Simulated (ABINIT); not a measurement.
# BN: electron–phonon self-energy of the band edges in ABINIT

Wanted: Fan–Migdal and Debye–Waller terms at the band edges of BN, and their convergence with the wavevector mesh.

Main program and level: ABINIT 10.8.3; DFT LDA, scalar-relativistic, plane waves, PseudoDojo norm-conserving pseudopotentials.

## Step 1: Set-up

Symmetry: P6_3mc, No. 186, hexagonal system. The conventional cell has a = 2.554 Å, b = 2.554 Å, c = 4.227 Å, α = 90.00°, β = 90.00°, γ = 120.00°. B has 4 N at 1.57 to 1.58 Å nearest. Nearest to N lie 4 B at 1.57 to 1.58 Å. Farther neighbours and most contacts between anions are not listed.

## Step 2: Relaxing the structure

Gaps and masses hang on the geometry, which is therefore relaxed at this level first.

relax.abi reads:

```
# relaxation
ionmov 2
optcell 2
ecutsm 0.5
dilatmx 1.08
ntime 40
tolmxf 2.0d-06
tolvrs 1.0d-14
prtwf 0
prtden 0
chksymtnons 0

# basis, mesh and filling
ecut 42.0
ngkpt 6 6 4
nshiftk 1
shiftk 0.0 0.0 0.0
istwfk *1
occopt 1
nband 8
nstep 100
diemac 9.0
prtebands 0
prtgsr 0

# cell and atoms
acell 3*1.0 Angstrom
rprim 
    2.5539396 0.0 0.0
    -1.2769698 2.21177657 0.0
    0.0 0.0 4.226855
ntypat 2
znucl 5 7
natom 4
typat 1 1 2 2
xred 
    0.66666667 0.33333333 0.999724
    0.33333333 0.66666667 0.499724
    0.66666667 0.33333333 0.625276
    0.33333333 0.66666667 0.125276
pp_dirpath "./pseudo"
pseudos "B.upf, N.upf"
```

Run with:

```bash
> OMP_NUM_THREADS=1 mpirun -n 8 abinit relax.abi > relax.log
```

Numbers of over 12 decimals in the logs are rounded to 6 here.

Log:

```text
- input  file    -> relax.abi
- output file    -> relax.abo
- root for input  files -> relaxi
- root for output files -> relaxo

 Symmetries : space group P6_3 m c (#186); Bravais hP (primitive hexag.)
================================================================================
 Values of the parameters that define the memory need of the present run
     intxc =       0    ionmov =       2      iscf =       7    lmnmax =       4
[...]
xangst      1.2621115615E+00  7.2868044868E-01  4.1745335025E+00
[...]
xcart      2.3850451916E+00  1.3770064813E+00  7.8887250231E+00
[...]
xred      6.6666666667E-01  3.3333333333E-01  9.9971860281E-01
[...]
6.6666666667E-01  3.3333333333E-01  6.2528139719E-01
                       3.3333333333E-01  6.6666666667E-01  1.2528139719E-01
            znucl        5.00000    7.00000

================================================================================
[key lines of the parts left out:]
pressure_GPa:   1.4759E-04
Total energy (etotal) [Ha]= -2.68489481014967E+01
```

Elapsed: 23 s, on 8 MPI ranks of Arm Neoverse N1, shared host; peak memory 0.08 GiB.

The steps of the relaxation:

```csv
step,energy less that of the first step (eV),largest force (eV/Å),volume (Å³)
1,0.0000,0.0253,23.88
2,-0.0349,0.0178,22.91
3,-0.0358,0.0061,23.05
4,-0.0358,0.0033,23.04
5,-0.0358,0.0008,23.04
6,-0.0358,0.0000,23.04
7,-0.0358,0.0000,23.04
```

```csv
"conventional cell, symmetrised",before,after,change
a (Å),2.554,2.524,-1.2 %
b (Å),2.554,2.524,-1.2 %
c (Å),4.227,4.176,-1.2 %
volume (Å³/atom),5.97,5.76,-3.5 %
```

This step gave:

```
free energy     : -730.5971 eV
volume per atom : 5.760 Å³
pressure        : 1.48e-4 GPa
```

The cell shrank by 3.5 % in volume.

## Step 3: Ground state

The ground state, with its potential written out for the Sternheimer part of the self-energy.

gs.abi reads:

```
# ground state
tolvrs 1.0d-16
prtden 1
prtwf 1

# basis, mesh and filling
ecut 42.0
ngkpt 6 6 4
nshiftk 1
shiftk 0.0 0.0 0.0
istwfk *1
occopt 1
nband 8
nstep 100
diemac 9.0
prtebands 0
prtgsr 0

# cell and atoms
acell 3*1.0 Angstrom
rprim 
    2.524223123 0.0 0.0
    -1.262111561 2.186041349 0.0
    0.0 0.0 4.175708538
ntypat 2
znucl 5 7
natom 4
typat 1 1 2 2
xred 
    0.6666666667 0.3333333333 0.9997186028
    0.3333333333 0.6666666667 0.4997186028
    0.6666666667 0.3333333333 0.6252813972
    0.3333333333 0.6666666667 0.1252813972
pp_dirpath "./pseudo"
pseudos "B.upf, N.upf"

prtpot 1
```

Run with:

```bash
> OMP_NUM_THREADS=1 mpirun -n 8 abinit gs.abi > gs.log
```

Log:

```text
- input  file    -> gs.abi
- output file    -> gs.abo
- root for input  files -> gsi
- root for output files -> gso

 Symmetries : space group P6_3 m c (#186); Bravais hP (primitive hexag.)
================================================================================
 Values of the parameters that define the memory need of the present run
     intxc =       0    ionmov =       0      iscf =       7    lmnmax =       4
     lnmax =       4     mgfft =      48  mpssoang =       2    mqgrid =    3001
[...]
xangst      1.2621115617E+00  7.2868044967E-01  4.1745335053E+00
[...]
xcart      2.3850451919E+00  1.3770064832E+00  7.8887250285E+00
[...]
xred      6.6666666667E-01  3.3333333333E-01  9.9971860280E-01
[...]
6.6666666667E-01  3.3333333333E-01  6.2528139720E-01
                       3.3333333333E-01  6.6666666667E-01  1.2528139720E-01
            znucl        5.00000    7.00000

================================================================================
[key lines of the parts left out:]
pressure_GPa:  -2.3434E-02
```

Wall time 5.9 s (8 MPI ranks); peak memory 0.07 GiB; 46 s of CPU time.

This step gave:

| Item | Value |
| --- | --- |
| pressure | -0.02343 GPa |

The run ends at a pressure of -0.02 GPa.

## Step 4: Linear response on the coarse mesh

Phonons and first-order potentials on the 3×3×2 mesh, with the field response for the long-range dipole terms.

dfpt.abi reads:

```
ndtset 7

# common to the responses
getwfk_filepath "gso_WFK"
nqpt 1
kptopt 3
rfphon 1
rfatpol 1 4
rfdir 1 1 1
tolvrs 1.0d-08
prtpot 1
prtwf 0
prepgkk 0

# d/dk
qpt1 0.0 0.0 0.0
kptopt1 2
rfphon1 0
rfelfd1 2
iscf1 -3
tolvrs1 0.0
tolwfr1 1.0d-18
prtwf1 1
prtpot1 0

# zone centre: displacements and field
qpt2 0.0 0.0 0.0
kptopt2 2
rfelfd2 3
getddk2 1

# the other wavevectors
qpt3 0.3333333333 0.0 0.0
qpt4 0.3333333333 0.3333333333 0.0
qpt5 0.0 0.0 0.5
qpt6 0.3333333333 0.0 0.5
qpt7 0.3333333333 0.3333333333 0.5
getwfq_filepath3 "gso_WFK"
getwfq_filepath4 "gso_WFK"
getwfq_filepath5 "gso_WFK"
getwfq_filepath6 "gso_WFK"
getwfq_filepath7 "gso_WFK"

# basis, mesh and filling
ecut 42.0
ngkpt 6 6 4
nshiftk 1
shiftk 0.0 0.0 0.0
istwfk *1
occopt 1
nband 8
nstep 100
diemac 9.0
prtebands 0
prtgsr 0

# cell and atoms
acell 3*1.0 Angstrom
rprim 
    2.524223123 0.0 0.0
    -1.262111561 2.186041349 0.0
    0.0 0.0 4.175708538
ntypat 2
znucl 5 7
natom 4
typat 1 1 2 2
xred 
    0.6666666667 0.3333333333 0.9997186028
    0.3333333333 0.6666666667 0.4997186028
    0.6666666667 0.3333333333 0.6252813972
    0.3333333333 0.6666666667 0.1252813972
pp_dirpath "./pseudo"
pseudos "B.upf, N.upf"
```

Run with:

```bash
> OMP_NUM_THREADS=1 mpirun -n 8 abinit dfpt.abi > dfpt.log
```

Log:

```text
- input  file    -> dfpt.abi
- output file    -> dfpt.abo
- root for input  files -> dfpti
- root for output files -> dfpto

 DATASET    1 : space group P6_3 m c (#186); Bravais hP (primitive hexag.)
================================================================================
 Values of the parameters that define the memory need for DATASET  1 (RF).
     intxc =       0      iscf =      -3    lmnmax =       4     lnmax =       4
     mgfft =      48  mpssoang =       2    mqgrid =    3001     natom =       4
[...]
[...]
                       outvars : Printing only first  50 k-points.
           xangst      1.2621115617E+00  7.2868044967E-01  4.1745335053E+00
[...]
xcart      2.3850451919E+00  1.3770064832E+00  7.8887250285E+00
[...]
xred      6.6666666667E-01  3.3333333333E-01  9.9971860280E-01
[...]
6.6666666667E-01  3.3333333333E-01  6.2528139720E-01
                       3.3333333333E-01  6.6666666667E-01  1.2528139720E-01
            znucl        5.00000    7.00000

================================================================================
```

Wall time 6.8 min (8 MPI ranks); peak memory 0.11 GiB; 54 min of CPU time.

ε∞:

```
4.54 0.00 0.00
0.00 4.54 0.00
0.00 0.00 4.62
```

The principal values of the ε∞ are 4.54, 4.54 and 4.62.

## Step 5: Bands for the sum, k-mesh 3×3×2

The sum over wavevectors needs wavefunctions at k + q, with a few empty bands.

nscf3_18.abi reads:

```
# bands on the mesh of the sum
iscf -2
getden_filepath "gso_DEN"
tolwfr 1.0d-16
nbdbuf 4
prtwf 1

# basis, mesh and filling
ecut 42.0
ngkpt 3 3 2
nshiftk 1
shiftk 0.0 0.0 0.0
istwfk *1
occopt 1
nband 22
nstep 100
diemac 9.0
prtebands 0
prtgsr 0

# cell and atoms
acell 3*1.0 Angstrom
rprim 
    2.524223123 0.0 0.0
    -1.262111561 2.186041349 0.0
    0.0 0.0 4.175708538
ntypat 2
znucl 5 7
natom 4
typat 1 1 2 2
xred 
    0.6666666667 0.3333333333 0.9997186028
    0.3333333333 0.6666666667 0.4997186028
    0.6666666667 0.3333333333 0.6252813972
    0.3333333333 0.6666666667 0.1252813972
pp_dirpath "./pseudo"
pseudos "B.upf, N.upf"
```

Run with:

```bash
> OMP_NUM_THREADS=1 mpirun -n 8 abinit nscf3_18.abi > nscf3_18.log
```

Log:

```text
- input  file    -> nscf3_18.abi
- output file    -> nscf3_18.abo
- root for input  files -> nscf3_18i
- root for output files -> nscf3_18o

 Symmetries : space group P6_3 m c (#186); Bravais hP (primitive hexag.)
================================================================================
 Values of the parameters that define the memory need of the present run
     intxc =       0    ionmov =       0      iscf =      -2    lmnmax =       4
     lnmax =       4     mgfft =      48  mpssoang =       2    mqgrid =    3001
[...]
typat      1  1  2  2
              wtk        0.05556    0.33333    0.11111    0.05556    0.33333    0.11111
           xangst      1.2621115617E+00  7.2868044967E-01  4.1745335053E+00
[...]
xcart      2.3850451919E+00  1.3770064832E+00  7.8887250285E+00
[...]
xred      6.6666666667E-01  3.3333333333E-01  9.9971860280E-01
[...]
6.6666666667E-01  3.3333333333E-01  6.2528139720E-01
                       3.3333333333E-01  6.6666666667E-01  1.2528139720E-01
            znucl        5.00000    7.00000

================================================================================
```

The job ended after 4.4 s (8 MPI ranks; peak memory 0.07 GiB; 34 s of CPU time).

Numbers from this step:

```yaml
gap_on_the_mesh_of_this_run: 4.994 eV
```

## Step 6: The electron–phonon self-energy, k-mesh 3×3×2, fine mesh 3×3×2

The Fan–Migdal and Debye–Waller terms at the band edges. High empty bands enter by the Sternheimer equation, and the divergence of polar coupling at the zone centre is integrated analytically.

eph_q3.abi reads:

```
# electron-phonon self-energy
optdriver 7
eph_task 4
getddb_filepath "merged_DDB"
getdvdb_filepath "merged_DVDB"
getwfk_filepath "nscf3_18o_WFK"
getpot_filepath "gso_POT"
ddb_ngqpt 3 3 2
eph_ngqpt_fine 3 3 2
eph_stern 1
eph_intmeth 1
zcut 0.01 eV
tmesh 0.0 100.0 9
gw_qprange 0
symsigma 1
eph_frohl_ntheta 12
nfreqsp 241
freqspmax 2.4 eV
prtphdos 0
mixprec 1
boxcutmin 1.1
tolwfr 1.0d-14

# basis, mesh and filling
ecut 42.0
ngkpt 3 3 2
nshiftk 1
shiftk 0.0 0.0 0.0
istwfk *1
occopt 1
nband 18
nstep 100
diemac 9.0
prtebands 0
prtgsr 0

# cell and atoms
acell 3*1.0 Angstrom
rprim 
    2.524223123 0.0 0.0
    -1.262111561 2.186041349 0.0
    0.0 0.0 4.175708538
ntypat 2
znucl 5 7
natom 4
typat 1 1 2 2
xred 
    0.6666666667 0.3333333333 0.9997186028
    0.3333333333 0.6666666667 0.4997186028
    0.6666666667 0.3333333333 0.6252813972
    0.3333333333 0.6666666667 0.1252813972
pp_dirpath "./pseudo"
pseudos "B.upf, N.upf"
```

mrgddb.in reads:

```
merged_DDB
merged
6
dfpto_DS2_DDB
dfpto_DS3_DDB
dfpto_DS4_DDB
dfpto_DS5_DDB
dfpto_DS6_DDB
dfpto_DS7_DDB
```

mrgdv.in reads:

```
merged_DVDB
merged
28
dfpto_DS2_POT1
dfpto_DS2_POT3
dfpto_DS2_POT7
dfpto_DS2_POT9
dfpto_DS3_POT1
dfpto_DS3_POT2
dfpto_DS3_POT3
dfpto_DS3_POT7
dfpto_DS3_POT8
dfpto_DS3_POT9
dfpto_DS4_POT1
dfpto_DS4_POT3
dfpto_DS4_POT7
dfpto_DS4_POT9
dfpto_DS5_POT1
dfpto_DS5_POT3
dfpto_DS5_POT7
dfpto_DS5_POT9
dfpto_DS6_POT1
dfpto_DS6_POT2
dfpto_DS6_POT3
dfpto_DS6_POT7
dfpto_DS6_POT8
dfpto_DS6_POT9
dfpto_DS7_POT1
dfpto_DS7_POT3
dfpto_DS7_POT7
dfpto_DS7_POT9
```

Run with:

```bash
> OMP_NUM_THREADS=1 mpirun -n 8 abinit eph_q3.abi > eph_q3.log
```

Log:

```text
- input  file    -> eph_q3.abi
- output file    -> eph_q3.abo
- root for input  files -> eph_q3i
- root for output files -> eph_q3o

 Symmetries : space group P6_3 m c (#186); Bravais hP (primitive hexag.)
================================================================================
 Values of the parameters that define the memory need of the present run
     intxc =       0    ionmov =       0      iscf =       7    lmnmax =       4
     lnmax =       4     mgfft =      27  mpssoang =       2    mqgrid =    3001
[...]
typat      1  1  2  2
           xangst      1.2621115617E+00  7.2868044967E-01  4.1745335053E+00
[...]
xcart      2.3850451919E+00  1.3770064832E+00  7.8887250285E+00
[...]
xred      6.6666666667E-01  3.3333333333E-01  9.9971860280E-01
[...]
6.6666666667E-01  3.3333333333E-01  6.2528139720E-01
                       3.3333333333E-01  6.6666666667E-01  1.2528139720E-01
             zcut      3.67493222E-04 Hartree
            znucl        5.00000    7.00000

================================================================================
```

The job ended after 8.9 s (8 MPI ranks; peak memory 0.09 GiB; 70 s of CPU time).

Bands 1 to 8 are filled; E_QP and Z are left blank where the level sits near a pole and the linearised equation fails. Self energy, by row:

```csv
T (K),k1,k2,k3,band,E_KS (eV),E_QP (eV),E_QP - E_KS (eV),Re Sigma(E_KS) (eV),Im Sigma(E_KS) (eV),Z,Fan-Migdal (eV),Debye-Waller (eV)
0,0,0,0,7,8.502,8.66,0.159,0.267,-0.001,0.595,-2.06,2.327
0,0,0,0,8,8.502,8.66,0.159,0.267,-0.001,0.595,-2.06,2.327
0,0,0,0,9,16.91,-,-,-0.236,-0.003,-,-1.581,1.345
0,0,0,0,10,16.91,-,-,-0.236,-0.003,-,-1.581,1.345
300,0,0,0,7,8.502,8.66,0.158,0.27,-0.001,0.586,-2.304,2.574
300,0,0,0,8,8.502,8.66,0.158,0.27,-0.001,0.586,-2.304,2.574
300,0,0,0,9,16.91,-,-,-0.241,-0.003,-,-1.707,1.467
300,0,0,0,10,16.91,-,-,-0.241,-0.003,-,-1.707,1.467
600,0,0,0,7,8.502,8.657,0.156,0.29,-0.001,0.536,-3.235,3.525
600,0,0,0,8,8.502,8.657,0.156,0.29,-0.001,0.536,-3.235,3.525
600,0,0,0,9,16.91,-,-,-0.264,-0.004,-,-2.224,1.96
600,0,0,0,10,16.91,-,-,-0.264,-0.004,-,-2.224,1.96
0,0.3333,0.3333,0,7,2.948,-,-,0.316,-0.019,-,-1.008,1.324
0,0.3333,0.3333,0,8,2.948,-,-,0.316,-0.019,-,-1.008,1.324
0,0.3333,0.3333,0,9,13.49,13.31,-0.183,-0.348,-0.004,0.524,-0.923,0.575
300,0.3333,0.3333,0,7,2.948,-,-,0.319,-0.023,-,-1.122,1.441
300,0.3333,0.3333,0,8,2.948,-,-,0.319,-0.023,-,-1.122,1.441
300,0.3333,0.3333,0,9,13.49,13.31,-0.183,-0.351,-0.004,0.52,-0.983,0.631
600,0.3333,0.3333,0,7,2.948,-,-,0.324,-0.039,-,-1.616,1.939
600,0.3333,0.3333,0,8,2.948,-,-,0.324,-0.039,-,-1.616,1.939
600,0.3333,0.3333,0,9,13.49,-,-,-0.378,-0.005,-,-1.232,0.854
```

Non-adiabatic Allen-Heine-Cardona theory, fixed cell. Table of shift of the fundamental gap, on the mass shell by temperature:

```csv
temperature (K),"shift of the fundamental gap, on the mass shell (meV)"
0,-615
100,-615
200,-616
300,-621
400,-631
500,-648
600,-668
700,-693
800,-719
```

## Step 7: Self-energy, k-mesh 6×6×4, fine mesh 6×6×4

A denser mesh for the sum, with the potentials interpolated from the coarse one.

eph_q6.abi, as its differences from eph_q3.abi of step 6:

```diff
@@ -5,6 +5,6 @@
 getdvdb_filepath "merged_DVDB"
-getwfk_filepath "nscf3_18o_WFK"
+getwfk_filepath "nscf6_18o_WFK"
 getpot_filepath "gso_POT"
 ddb_ngqpt 3 3 2
-eph_ngqpt_fine 3 3 2
+eph_ngqpt_fine 6 6 4
 eph_stern 1
@@ -25,3 +25,3 @@
 ecut 42.0
-ngkpt 3 3 2
+ngkpt 6 6 4
 nshiftk 1
```

Run with:

```bash
> OMP_NUM_THREADS=1 mpirun -n 8 abinit eph_q6.abi > eph_q6.log
```

Log:

```text
- input  file    -> eph_q6.abi
- output file    -> eph_q6.abo
- root for input  files -> eph_q6i
- root for output files -> eph_q6o

 Symmetries : space group P6_3 m c (#186); Bravais hP (primitive hexag.)
================================================================================
 Values of the parameters that define the memory need of the present run
     intxc =       0    ionmov =       0      iscf =       7    lmnmax =       4
     lnmax =       4     mgfft =      27  mpssoang =       2    mqgrid =    3001
[...]
typat      1  1  2  2
           xangst      1.2621115617E+00  7.2868044967E-01  4.1745335053E+00
[...]
xcart      2.3850451919E+00  1.3770064832E+00  7.8887250285E+00
[...]
xred      6.6666666667E-01  3.3333333333E-01  9.9971860280E-01
[...]
6.6666666667E-01  3.3333333333E-01  6.2528139720E-01
                       3.3333333333E-01  6.6666666667E-01  1.2528139720E-01
             zcut      3.67493222E-04 Hartree
            znucl        5.00000    7.00000

================================================================================
```

Elapsed: 20 s, on 8 MPI ranks; peak memory 0.09 GiB; 2.6 min of CPU time.

Bands 1 to 8 are filled; E_QP and Z are left blank where the level sits near a pole and the linearised equation fails. Self energy, by row:

```csv
T (K),k1,k2,k3,band,E_KS (eV),E_QP (eV),E_QP - E_KS (eV),Re Sigma(E_KS) (eV),Im Sigma(E_KS) (eV),Z,Fan-Migdal (eV),Debye-Waller (eV)
0,0,0,0,7,8.502,8.67,0.168,0.2,-0.001,0.841,-2.224,2.424
0,0,0,0,8,8.502,8.67,0.168,0.2,-0.001,0.841,-2.224,2.424
0,0,0,0,9,16.91,-,-,-0.149,-0.103,-,-1.541,1.392
0,0,0,0,10,16.91,-,-,-0.149,-0.103,-,-1.541,1.392
300,0,0,0,7,8.502,8.678,0.176,0.214,-0.001,0.821,-2.548,2.762
300,0,0,0,8,8.502,8.678,0.176,0.214,-0.001,0.821,-2.548,2.762
300,0,0,0,9,16.91,-,-,-0.174,-0.159,-,-1.732,1.559
300,0,0,0,10,16.91,-,-,-0.174,-0.159,-,-1.732,1.559
600,0,0,0,7,8.502,8.699,0.198,0.258,-0.002,0.768,-3.616,3.873
600,0,0,0,8,8.502,8.699,0.198,0.258,-0.002,0.768,-3.616,3.873
600,0,0,0,9,16.91,-,-,-0.211,-0.339,-,-2.341,2.13
600,0,0,0,10,16.91,-,-,-0.211,-0.339,-,-2.341,2.13
0,0.3333,0.3333,0,7,2.948,-,-,0.287,-0.247,-,-1.098,1.386
0,0.3333,0.3333,0,8,2.948,-,-,0.287,-0.247,-,-1.098,1.386
0,0.3333,0.3333,0,9,13.49,13.27,-0.23,-0.269,-0.001,0.855,-0.866,0.596
300,0.3333,0.3333,0,7,2.948,-,-,0.273,-0.26,-,-1.285,1.558
300,0.3333,0.3333,0,8,2.948,-,-,0.273,-0.26,-,-1.285,1.558
300,0.3333,0.3333,0,9,13.49,13.26,-0.234,-0.275,-0.001,0.852,-0.948,0.673
600,0.3333,0.3333,0,7,2.948,-,-,0.256,-0.341,-,-1.903,2.159
600,0.3333,0.3333,0,8,2.948,-,-,0.256,-0.341,-,-1.903,2.159
600,0.3333,0.3333,0,9,13.49,13.24,-0.259,-0.313,-0.001,0.827,-1.244,0.932
0,0.1667,0,0,8,7.893,-,-,0.209,-0.01,-,-2.091,2.3
0,0.1667,0,0,9,16.28,-,-,-0.64,-0.027,-,-1.594,0.954
300,0.1667,0,0,8,7.893,-,-,0.22,-0.01,-,-2.399,2.618
300,0.1667,0,0,9,16.28,-,-,-0.74,-0.063,-,-1.806,1.066
600,0.1667,0,0,8,7.893,-,-,0.26,-0.012,-,-3.408,3.668
600,0.1667,0,0,9,16.28,-,-,-0.991,-0.215,-,-2.447,1.456
```

Non-adiabatic Allen-Heine-Cardona theory, fixed cell. Shift of the fundamental gap, on the mass shell against temperature:

```csv
temperature (K),"shift of the fundamental gap, on the mass shell (meV)"
0,-469
100,-470
200,-477
300,-489
400,-510
500,-537
600,-571
700,-607
800,-646
```

On the mass shell the zero-point shift moves by +146 meV from the mesh before.

(Continued in part 2 of 3.)

[Launcher and loader lines and one remark on files are left out of these logs.]

[Logs are printed without paths, hosts, clocks, repeated set-up lines and the standing remarks that a program may print on its own settings, such as how far it seeks lower states.]

[Hosts, paths, dates, database ids (printed as entryN), source tags and the programs' standing remarks are cut or masked in the printed files.]
